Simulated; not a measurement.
# The BaO/AgBr superlattice along [001]: levels across the interface

Wanted: how the levels line up in the BaO/AgBr superlattice along [001]. Spin–orbit coupling is left out of the bands throughout.

Program: an electronic-structure code. Level of theory: DFT, LDA, plane-wave PAW, default files, scalar-relativistic. Results are calculated unless marked as measured.

## 1. The starting structure

The cell holds 16 atoms: 4 Ba, 4 O, 4 Ag and 4 Br. Its edges and angles: a = 4.059 Å, b = 4.059 Å, c = 22.192 Å, α = 90.0°, β = 90.0°, γ = 90.0°. It derives from BaO and AgBr. How the cell was made: superlattice; lower half BaO; upper half AgBr; 4 atomic planes a side; in-plane lattice 5.7403 Å as the cubic edge. The structure's axis is c.

## 2. Relaxing the atoms

Atoms near a foreign or missing neighbour move off the ideal sites, so they are relaxed first.

The input, input.yaml:

```yaml
crystal:
  lattice:
    - [4.059005056, 0.0, 0.0]
    - [0.0, 4.059005056, 0.0]
    - [0.0, 0.0, 22.19224]
  atoms:
    - { symbol: Ba, position: [0.0, 0.0, 0.0] }
    - { symbol: O, position: [0.5, 0.5, 0.0] }
    - { symbol: Ba, position: [0.5, 0.5, 0.1206687563] }
    - { symbol: O, position: [0.0, 0.0, 0.1206687563] }
    - { symbol: Ba, position: [0.0, 0.0, 0.2413375126] }
    - { symbol: O, position: [0.5, 0.5, 0.2413375126] }
    - { symbol: Ba, position: [0.5, 0.5, 0.3620062689] }
    - { symbol: O, position: [0.0, 0.0, 0.3620062689] }
    - { symbol: Ag, position: [0.0, 0.0, 0.4826750251], spin: 0.6 }
    - { symbol: Br, position: [0.5, 0.5, 0.4826750251] }
    - { symbol: Ag, position: [0.5, 0.5, 0.6120062689], spin: 0.6 }
    - { symbol: Br, position: [0.0, 0.0, 0.6120062689] }
    - { symbol: Ag, position: [0.0, 0.0, 0.7413375126], spin: 0.6 }
    - { symbol: Br, position: [0.5, 0.5, 0.7413375126] }
    - { symbol: Ag, position: [0.5, 0.5, 0.8706687563], spin: 0.6 }
    - { symbol: Br, position: [0.0, 0.0, 0.8706687563] }
magnetization:
  spin_polarized: true
kpoints:
  mp_grid: { grid: [6, 6, 2] }
scf:
  occupations: { method: fermi_dirac, width: 0.02 }
  n_extra_bands: 16
hamiltonian:
  xc: lda
  pseudopotentials: { kind: paw }
output:
  forces: true
relax:
  f_tol: 0.03
  max_steps: 40
  cell: { fix: [a, b, angles] }
```

Started as:

```console
$ dft run input.yaml --threads 4 --pin off --max-ram 10240MiB --backend cpu --events-out ev --progress --plain --runs-dir out
```

Numbers of over 12 decimals in the logs are rounded to 6 here.

What it wrote:

```text
Warning: the band count 100 (scf.n_extra_bands) hosts the net moment |M| = 2.4000 μB (N_el = 168) but caps the reachable moment at 2·n_bands − N_el = 32.0000 μB, below the 103 bands that the automatic rule leaves for it — a moment growing past the seed, or the majority channel's smearing tail, pins there with fewer empty majority states than that count leaves; raise or omit scf.n_extra_bands unless the cap is intended
scf.n_extra_bands = 16 over 84 filled bands (N_el = 168.0): the run solves 100 bands
Engine: dft, x86_64-unknown-linux-gnu
Pseudopotentials: kind: paw
Pseudopotential: Ba, paw, valence charge 10, recommended cutoff 420 eV (normal), Ba.paw
Pseudopotential: O, paw, valence charge 6, recommended cutoff 420 eV (normal), O.paw
Pseudopotential: Ag, paw, valence charge 19, recommended cutoff 420 eV (normal), Ag.paw
Pseudopotential: Br, paw, valence charge 7, recommended cutoff 420 eV (normal), Br.paw
Functional definition: SPW92
  exchange = slater_x
  correlation = pw_c
Crystal: 16 atoms, lattice volume = 365.629 Å³
Basis set: ecut = 420 eV, 7179 PW (Γ)
Bands: 100, of which v1, the nominal top of the filled ones, is band 84 counted from 1 (83 counted from 0)
Symmetry: 8 space group operations
Space group: P4mm (ITA 99), of the structure as read, at distance tolerance 7.2e-5 Å
Magnetic group: BNS 99.163 (UNI 823), of the structure as read, at distance tolerance 7.2e-5 Å
k-points: 20 of 72
Non-local potential: Ba, projectors of the file, l = 0: 3, l = 1: 2, l = 2: 2, l = 3: 2
Non-local potential: O, projectors of the file, l = 0: 2, l = 1: 2, l = 2: 1
Non-local potential: Ag, projectors of the file, l = 0: 3, l = 1: 2, l = 2: 2, l = 3: 1
Non-local potential: Br, projectors of the file, l = 0: 2, l = 1: 2, l = 2: 2
PAW form: soft (Blöchl's): semilocal exchange-correlation on the pseudo side does not see the compensation charge
PAW frozen core: Ba, regenerated for the run's functional, and the local potential with it (the file was generated under x = pbe(κ = 0.804, μ = 0.219515), c = pbe(β = 0.066725))
PAW frozen core: O, regenerated for the run's functional, and the local potential with it (the file was generated under x = pbe(κ = 0.804, μ = 0.219515), c = pbe(β = 0.066725))
PAW frozen core: Ag, regenerated for the run's functional, and the local potential with it (the file was generated under x = pbe(κ = 0.804, μ = 0.219515), c = pbe(β = 0.066725))
PAW frozen core: Br, regenerated for the run's functional, and the local potential with it (the file was generated under x = pbe(κ = 0.804, μ = 0.219515), c = pbe(β = 0.066725))
PAW one-centre angular grid: Ba, 194 points (default); XC on 64 Gauss nodes
PAW one-centre angular grid: O, 110 points (default); XC on 64 Gauss nodes
PAW one-centre angular grid: Ag, 590 points (default); XC on 64 Gauss nodes
PAW one-centre angular grid: Br, 110 points (default); XC on 64 Gauss nodes
Initial density: superposition of atomic densities (chi_scale 0.1, normalization cell, long waves of neutral atoms (reshape's long-wave potential 10.59 eV rms, cloud 3.35 Å wide))
Starting moments: Σ|m| = 2.4 μB on 4 of 16 sites
Initial wavefunctions: pseudopotential atomic-orbital guess
Functional: x = slater, c = lda
SCF iter   1: F=—  HF=-65974.396896 eV  |F-HF|=—  |Δ(HF+E_count)|=         —  Δρ=5.53e-2 (↑5.53e-2 ↓3.83e-2)  dr2=8.69e2  dr2_m=6.44e-1  M=0.675 μB ∫|m|=0.733 μB  β_m=0.30  ethr=3.10e-3  ⟨swp⟩=12.2  Hψ=21946  notcnv=0  defer=25
preconditioner: auto → Kerker (q_TF=auto, 2.397 Å⁻¹)  [metal: Δε(μ)=0.006 eV  Ē_g=8.343 eV  σ=0.020 eV  W_gap=0.07  n_scr=96 (ndim 8)  ℏωp=22.0 eV  f_vac=0.002  D(μ)=18.78/eV (n_scr^D=156)]
spin=Collinear: Kerker preconditioning applied to the charge; magnetization (m = ρ↑ − ρ↓) channel mixes plain (no charge-response kernel on spin).
SCF iter   2: F=—  HF=-65965.002999 eV  |F-HF|=—  |Δ(HF+E_count)|=    9.39e0  Δρ=2.24e-2 (↑2.10e-2 ↓2.24e-2)  dr2=1.81e2  dr2_m=4.43e-1  M=0.678 μB ∫|m|=0.723 μB  β_m=0.30  ethr=3.10e-3  ⟨swp⟩=3.5  Hψ=8057  notcnv=0  defer=266
SCF iter   3: F=—  HF=-65961.950908 eV  |F-HF|=—  |Δ(HF+E_count)|=    3.05e0  Δρ=1.47e-2 (↑1.23e-2 ↓1.47e-2)  dr2=6.69e1  dr2_m=2.37e-1  M=0.637 μB ∫|m|=0.665 μB  β_m=0.30  ethr=3.10e-3  ⟨swp⟩=3.5  Hψ=6988  notcnv=0  defer=306
SCF iter   4: F=—  HF=-65959.937418 eV  |F-HF|=—  |Δ(HF+E_count)|=    2.01e0  Δρ=1.20e-2 (↑9.93e-3 ↓1.20e-2)  dr2=1.13e1  dr2_m=2.31e-1  M=0.002 μB ∫|m|=0.110 μB  β_m=0.30  ethr=3.10e-3  ⟨swp⟩=4.5  Hψ=7491  notcnv=0  defer=353
SCF iter   5: F=—  HF=-65959.072712 eV  |F-HF|=—  |Δ(HF+E_count)|=   8.65e-1  Δρ=9.26e-3 (↑9.26e-3 ↓6.68e-3)  dr2=4.14e0  dr2_m=1.11e-1  M=0.053 μB ∫|m|=0.124 μB  β_m=0.30  ethr=3.10e-3  ⟨swp⟩=4.2  Hψ=5573  notcnv=0  defer=392
SCF iter   6: F=—  HF=-65958.700356 eV  |F-HF|=—  |Δ(HF+E_count)|=   3.72e-1  Δρ=5.99e-3 (↑5.99e-3 ↓4.84e-3)  dr2=2.09e0  dr2_m=6.22e-2  M=0.008 μB ∫|m|=0.067 μB  β_m=0.30  ethr=2.46e-3  ⟨swp⟩=4.9  Hψ=6128  notcnv=0  defer=396
SCF iter   7: F=—  HF=-65958.566801 eV  |F-HF|=—  |Δ(HF+E_count)|=   1.34e-1  Δρ=4.15e-3 (↑4.15e-3 ↓4.12e-3)  dr2=1.42e0  dr2_m=3.28e-2  M=0.000 μB ∫|m|=0.046 μB  β_m=0.30  ethr=1.24e-3  ⟨swp⟩=4.0  Hψ=6302  notcnv=0  defer=439
SCF iter   8: F=—  HF=-65958.458795 eV  |F-HF|=—  |Δ(HF+E_count)|=   1.08e-1  Δρ=3.33e-3 (↑3.33e-3 ↓2.12e-3)  dr2=8.80e-1  dr2_m=1.70e-2  M=0.000 μB ∫|m|=0.034 μB  β_m=0.30  ethr=8.45e-4  ⟨swp⟩=4.7  Hψ=5762  notcnv=0  defer=445
Mixer restart at iter 8: flushing history
spin-set hold released at iteration 8 (site moments contracting): the magnetisation degrees of freedom join the quasi-Newton model from the next iteration; the mixer history was flushed
SCF iter   9: F=—  HF=-65958.449964 eV  |F-HF|=—  |Δ(HF+E_count)|=   8.83e-3  Δρ=2.26e-3 (↑2.26e-3 ↓1.73e-3)  dr2=8.28e-1  dr2_m=8.80e-3  M=0.000 μB ∫|m|=0.025 μB  β_m=0.65  ethr=5.24e-4  ⟨swp⟩=2.0  Hψ=4833  notcnv=0  defer=427
SCF iter  10: F=—  HF=-65958.420828 eV  |F-HF|=—  |Δ(HF+E_count)|=   2.91e-2  Δρ=9.27e-4 (↑7.64e-4 ↓9.27e-4)  dr2=6.69e-1  dr2_m=1.19e-4  M=-0.000 μB ∫|m|=0.001 μB  β_m=0.72  ethr=4.93e-4  ⟨swp⟩=2.2  Hψ=3990  notcnv=0  defer=424
SCF iter  11: F=—  HF=-65958.376335 eV  |F-HF|=—  |Δ(HF+E_count)|=   4.45e-2  Δρ=1.31e-3 (↑1.28e-3 ↓1.31e-3)  dr2=4.54e-1  dr2_m=1.89e-3  M=-0.000 μB ∫|m|=0.013 μB  β_m=0.69  ethr=3.98e-4  ⟨swp⟩=5.4  Hψ=5328  notcnv=0  defer=428
SCF iter  12: F=—  HF=-65958.318502 eV  |F-HF|=—  |Δ(HF+E_count)|=   5.78e-2  Δρ=1.87e-3 (↑1.87e-3 ↓1.76e-3)  dr2=1.65e-1  dr2_m=1.79e-4  M=0.000 μB ∫|m|=0.009 μB  β_m=0.65  ethr=2.70e-4  ⟨swp⟩=8.0  Hψ=8587  notcnv=0  defer=422
[...]
relax step   9: F+E_penalty+E_count = -65959.64712955 eV  Δ(F+E_penalty+E_count) = -9.862e-4 eV  max|allowed force component| = 1.276e-2 eV/Å  Δτ_max = 0.0131 Å  P = -3.372 GPa  Ω = 355.176 Å³  energy of the carried Pulay correction = +6.202e-4 eV  fix = [a, b, alpha, beta, gamma]  reactions: a -5.060, b -5.060 GPa  (8 SCF iters, dr2 threshold 1.37e-8 eV, accepted)
iter 1 solved again at ethr=4.44e-7 eV; its pass at ethr=3.10e-3 eV (dr2=7.46e-4 eV) is discarded
SCF iter   1: F=—  HF=-65959.646383 eV  |F-HF|=—  |Δ(HF+E_count)|=         —  Δρ=3.17e-6 (↑3.17e-6 ↓3.17e-6)  dr2=3.11e-8  dr2_m=2.52e-11  M=-0.000 μB ∫|m|=0.000 μB  β_m=0.30  ethr=4.44e-7  ⟨swp⟩=4.2  Hψ=33696  notcnv=0
eigensolver tolerance schedule: the retry pair's looser diagonalisation over-reported the residual by 23984.95 of it (diagonalisation noise at an unbounded share of the residual, at the tolerance the schedule requests for it); recorded, not acted on — ethr = c·dr2/N_el stays at c = 1.0e-1
preconditioner: auto → Resta (q_TF=auto, 2.408 Å⁻¹)  ε∞=6.1  [insulator: Δε(μ)=0.692 eV  Ē_g=9.885 eV  σ=0.020 eV  W_gap=1.00  n_scr=96 (ndim 8)  ℏωp=22.3 eV  f_vac=0.004  D(μ)=0.00/eV (n_scr^D=0)  ε∞_Penn≈6.1]
spin=Collinear: Resta preconditioning applied to the charge; magnetization (m = ρ↑ − ρ↓) channel mixes plain (no charge-response kernel on spin).
SCF iter   2: F=—  HF=-65959.646698 eV  |F-HF|=—  |Δ(HF+E_count)|=   3.15e-4  Δρ=1.96e-6 (↑1.96e-6 ↓1.95e-6)  dr2=8.75e-9  dr2_m=1.37e-11  M=0.000 μB ∫|m|=0.000 μB  β_m=0.38  ethr=1.85e-11  ⟨swp⟩=5.0  Hψ=13401  notcnv=0
SCF iter   3: F=—  HF=-65959.646698 eV  |F-HF|=—  |Δ(HF+E_count)|=   2.17e-9  Δρ=1.18e-6 (↑1.18e-6 ↓1.17e-6)  dr2=3.26e-9  dr2_m=5.42e-12  M=0.000 μB ∫|m|=0.000 μB  β_m=0.68  ethr=5.21e-12  ⟨swp⟩=1.6  Hψ=4616  notcnv=0
SCF iter   4: F=—  HF=-65959.646698 eV  |F-HF|=—  |Δ(HF+E_count)|=   1.54e-9  Δρ=1.27e-7 (↑1.27e-7 ↓1.27e-7)  dr2=2.33e-10  dr2_m=7.13e-14  M=0.000 μB ∫|m|=0.000 μB  β_m=0.62  ethr=1.94e-12  ⟨swp⟩=2.0  Hψ=6461  notcnv=0
SCF iter   5: F=-65959.646698 eV  HF=-65959.646698 eV  |F-HF|=0.00e0  |Δ(HF+E_count)|=  2.91e-11  Δρ=5.27e-8 (↑5.24e-8 ↓5.27e-8)  dr2=5.14e-11  dr2_m=2.53e-14  M=0.000 μB ∫|m|=0.000 μB  ethr=1.00e-12  ⟨swp⟩=4.9  Hψ=14357  notcnv=0
the starting moments were not kept: the SCF closed with an absolute magnetisation of 2.0e-7 μB, where they sum to 2.4 μB in size (4 sites). That is at most 0.1 of that sum. Measured as dr2_m measures the in/out step, that magnetisation stands 1.2e-15 eV from none, at or under the dr2_threshold of 1.6e-10 eV: it is no larger than a step whose dr2_m would equal this threshold.
SCF 10 converged in 5 iterations: F = -65959.646698 eV  dr2 = 5.14e-11
relax step  10: F+E_penalty+E_count = -65959.64669838 eV  Δ(F+E_penalty+E_count) = +4.312e-4 eV  max|allowed force component| = 1.275e-2 eV/Å  Δτ_max = 0.0000 Å  P = -3.373 GPa  Ω = 355.176 Å³  fix = [a, b, alpha, beta, gamma]  reactions: a -5.060, b -5.060 GPa  stress off target by 1.86e-3 GPa on what of the cell is left free  SCF on the basis re-selected at this cell (its energy is not comparable with the rows above)  (5 SCF iters)
basis re-selected at this cell: Δ(F+E_penalty+E_count) = +4.312e-4 eV, ΔP = -0.001 GPa vs the last step (what re-selecting the basis moved, of the pressure what is left beyond the Pulay correction that the steps carried, after the strain that the cell walked since its last selection, with what the two solves' SCF thresholds leave and, on support functions, any second-order correction that the steps lacked; it is no m [...]
SCF converged after 5 iterations
Magnetization: 0.0000 μB (84.0000 up, 84.0000 down)
Absolute magnetization: 0.0000 μB (∫|ρ↑−ρ↓|, with the PAW one-centre terms)
Spin contamination: 0.0000 ħ² per cell (⟨S²⟩ above its minimum at these occupations)
Per-site moments (μB) at R_I (Å): [(-2.5390722088592267e-10, 1.073956), (-2.463311772811427e-10, 0.930613), (-3.3023601125857495e-10, 1.055526), (7.779507725829654e-10, 1.073956), (-5.611550068392086e-10, 1.055951), (9.083777837860938e-10, 1.073260), (-2.457919838226108e-10, 1.073260), (-3.255011050559404e-9, 0.929845), (-1.5800209819639477e-9, 0.929845), (4.103583616129753e-9, 1.108665), (2.0580837939101922e-10, 1.097589), (6.9082166756231744e-9, 1.096917), (3.387679968463025e-10, 1.096917), (5.9208353557177985e-9, 1.097589), (-9.388100175967387e-10, 0.930613), (1.608209869105394e-9, 1.108221)]
Free energy (F): -65959.646698 eV
Harris-Foulkes:  -65959.646698 eV  (|F-HF|=0.00e0)
Internal energy: -65959.646698 eV  (E = F + TS)
E sigma→0 (E₀):  -65959.646698 eV
Fermi energy:    9.232735 eV
--- Per-component energies (eV) ---
  E_band       = -1522.207254
  E_kinetic    = 4018.862870
  E_local      = -20518.225614  (includes V_loc(G=0)·N_el)
  E_nonlocal   = 1085.900441
  E_hartree    = 9090.383219
  E_xc         = -2735.644495
  E_vxc        = -2272.331275  (∫ρ·V_xc dr)
  E_paw        = -44552.428158  (= ΣΔE_a)
  E_vpaw       = -2017.190641  (= ΣTr[D̂ρ^β])
  E_aug_tail   = 0.010737  (compensation charges beyond the density's cutoff)
  E_ewald      = -12353.748722
  E_core_change = 5.243023  (= ΣΔE_core)
  E_smearing   = -0.000000  (= −TS)
  E_closure    = -0.000000  (closes the sum)
  Σ components = -65959.646698   (vs F -65959.646698, Δ=0.00e0)
--- Forces (eV/Å), atoms counted from 1 ---
  atom   1  Ba     0.00000000     0.00000000     0.01275003
  atom   2  O     -0.00000000     0.00000000    -0.00703589
  atom   3  Ba     0.00000000     0.00000000     0.00712054
  atom   4  O     -0.00000000     0.00000000    -0.00633280
  atom   5  Ba     0.00000000     0.00000000     0.00098257
  atom   6  O     -0.00000000     0.00000000    -0.00263645
  atom   7  Ba    -0.00000000     0.00000000    -0.00690185
  atom   8  O      0.00000000     0.00000000     0.00086720
  atom   9  Ag     0.00000000     0.00000000     0.00056760
  atom  10  Br     0.00000000     0.00000000     0.01056658
  atom  11  Ag    -0.00000000     0.00000000    -0.00080703
  atom  12  Br     0.00000000     0.00000000     0.00204955
  atom  13  Ag     0.00000000     0.00000000     0.00060786
  atom  14  Br    -0.00000000     0.00000000    -0.00452567
  atom  15  Ag     0.00000000     0.00000000     0.00252804
  atom  16  Br    -0.00000000     0.00000000    -0.00979191
  max |Σ_I F_I| component: 8.37e-6 eV/Å
--- Stress (GPa, compression-positive) ---
       -5.060464       0.000000      -0.000000
        0.000000      -5.060464       0.000000
       -0.000000      -0.000000       0.001865
  P = ⅓ Tr σ = -3.3730 GPa (-33.730 kbar)
--- Relaxed structure (8 steps of the walk, 8 accepted, 2 SCFs on fresh bases) ---
  F+E_penalty+E_count = -65959.64669838 eV   max|allowed force component| = 1.275e-2 eV/Å   (the final SCF, on the basis selected at the relaxed cell)
  cell:  # Å, volume = 355.1763 Å³
    - [4.059005056, 0.0, 0]
    - [0.0, 4.059005056, 0.0]
    - [0, 0.0, 21.557820]
  atoms:
    - { symbol: Ba, position: [0, 0.0, -0.00306599] }
    - { symbol: O, position: [0.5, 0.5, -0.000648732] }
    - { symbol: Ba, position: [0.5, 0.5, 0.118048] }
    - { symbol: O, position: [0, 0.0, 0.117704] }
    - { symbol: Ba, position: [0, 0.0, 0.239570] }
    - { symbol: O, position: [0.5, 0.5, 0.240000] }
    - { symbol: Ba, position: [0.5, 0.5, 0.360691] }
    - { symbol: O, position: [0, 0.0, 0.358315] }
    - { symbol: Ag, position: [0, 0.0, 0.462879] }
    - { symbol: Br, position: [0.5, 0.5, 0.500047] }
    - { symbol: Ag, position: [0.5, 0.5, 0.624719] }
    - { symbol: Br, position: [0, 0.0, 0.609656] }
    - { symbol: Ag, position: [0, 0.0, 0.733008] }
    - { symbol: Br, position: [0.5, 0.5, 0.748147] }
    - { symbol: Ag, position: [0.5, 0.5, 0.894701] }
    - { symbol: Br, position: [0, 0.0, 0.857630] }
```

It took 4.9 min on 4 threads of Intel Xeon Platinum 8488C (Sapphire Rapids), shared host; peak memory 1.8 GiB.

The steps of the relaxation:

```csv
step,energy less that of the first step (eV),largest force component (eV/Å),pressure (GPa),volume (Å³)
1,0.0000,3.6399,-3.98,365.63
2,-0.7251,0.6015,-4.61,365.47
3,-1.0238,0.6628,-4.17,360.99
4,-1.2798,0.4085,-3.25,355.05
5,-1.2940,0.8456,-2.41,351.91
6,-1.3656,0.0838,-3.39,355.60
7,-1.3667,0.0241,-3.39,355.67
8*,-1.3566,0.0241,-3.43,355.67
9,-1.3575,0.0128,-3.37,355.18
10*,-1.3571,0.0127,-3.37,355.18
```

Relaxation steps marked * repeat the geometry before them on a plane-wave basis chosen anew for their cell, so energy and pressure can jump there.

Forces are held to the 8 operations that the run works with; a distortion that breaks them can't arise in this run.

```csv
cell as run,before,after,change
a (Å),4.059,4.059,+0.0 %
b (Å),4.059,4.059,+0.0 %
c (Å),22.192,21.558,-2.9 %
volume (Å³/atom),22.85,22.20,-2.9 %
```

The atoms that moved most (Å, as changes of fractional coordinates times the final cell):

```csv
atom,dx,dy,dz,length
Ag15,0.000,0.000,0.518,0.518
Ag9,0.000,0.000,-0.427,0.427
Br10,0.000,0.000,0.374,0.374
Br16,0.000,0.000,-0.281,0.281
Ag11,0.000,0.000,0.274,0.274
Ag13,0.000,0.000,-0.180,0.180
Br14,0.000,0.000,0.147,0.147
O8,0.000,0.000,-0.080,0.080
```

This step gave:

```yaml
free_energy: -65959.6467 eV
fermi_energy: 9.233 eV
gap_by_band_count: 0.6916 eV
symmetry_operations: 8
pressure: -3.373 GPa
```

The relaxation ends with a largest force component of 0.013 eV/Å. No moment survives the cycle: this start ends non-magnetic.

(Continued in part 2 of 3.)

[Logs are printed without paths, hosts, clocks, repeated set-up lines and the standing remarks that a program may print on its own settings, such as how far it seeks lower states.]

[Hosts, paths, dates, database ids (printed as entryN), source tags and the programs' standing remarks are cut or masked in the printed files.]

[Maps of the electrostatic potential energy from the program leave out the sawtooth potential of an applied field or a dipole correction, so their vacuum need not be flat; work functions include it.]
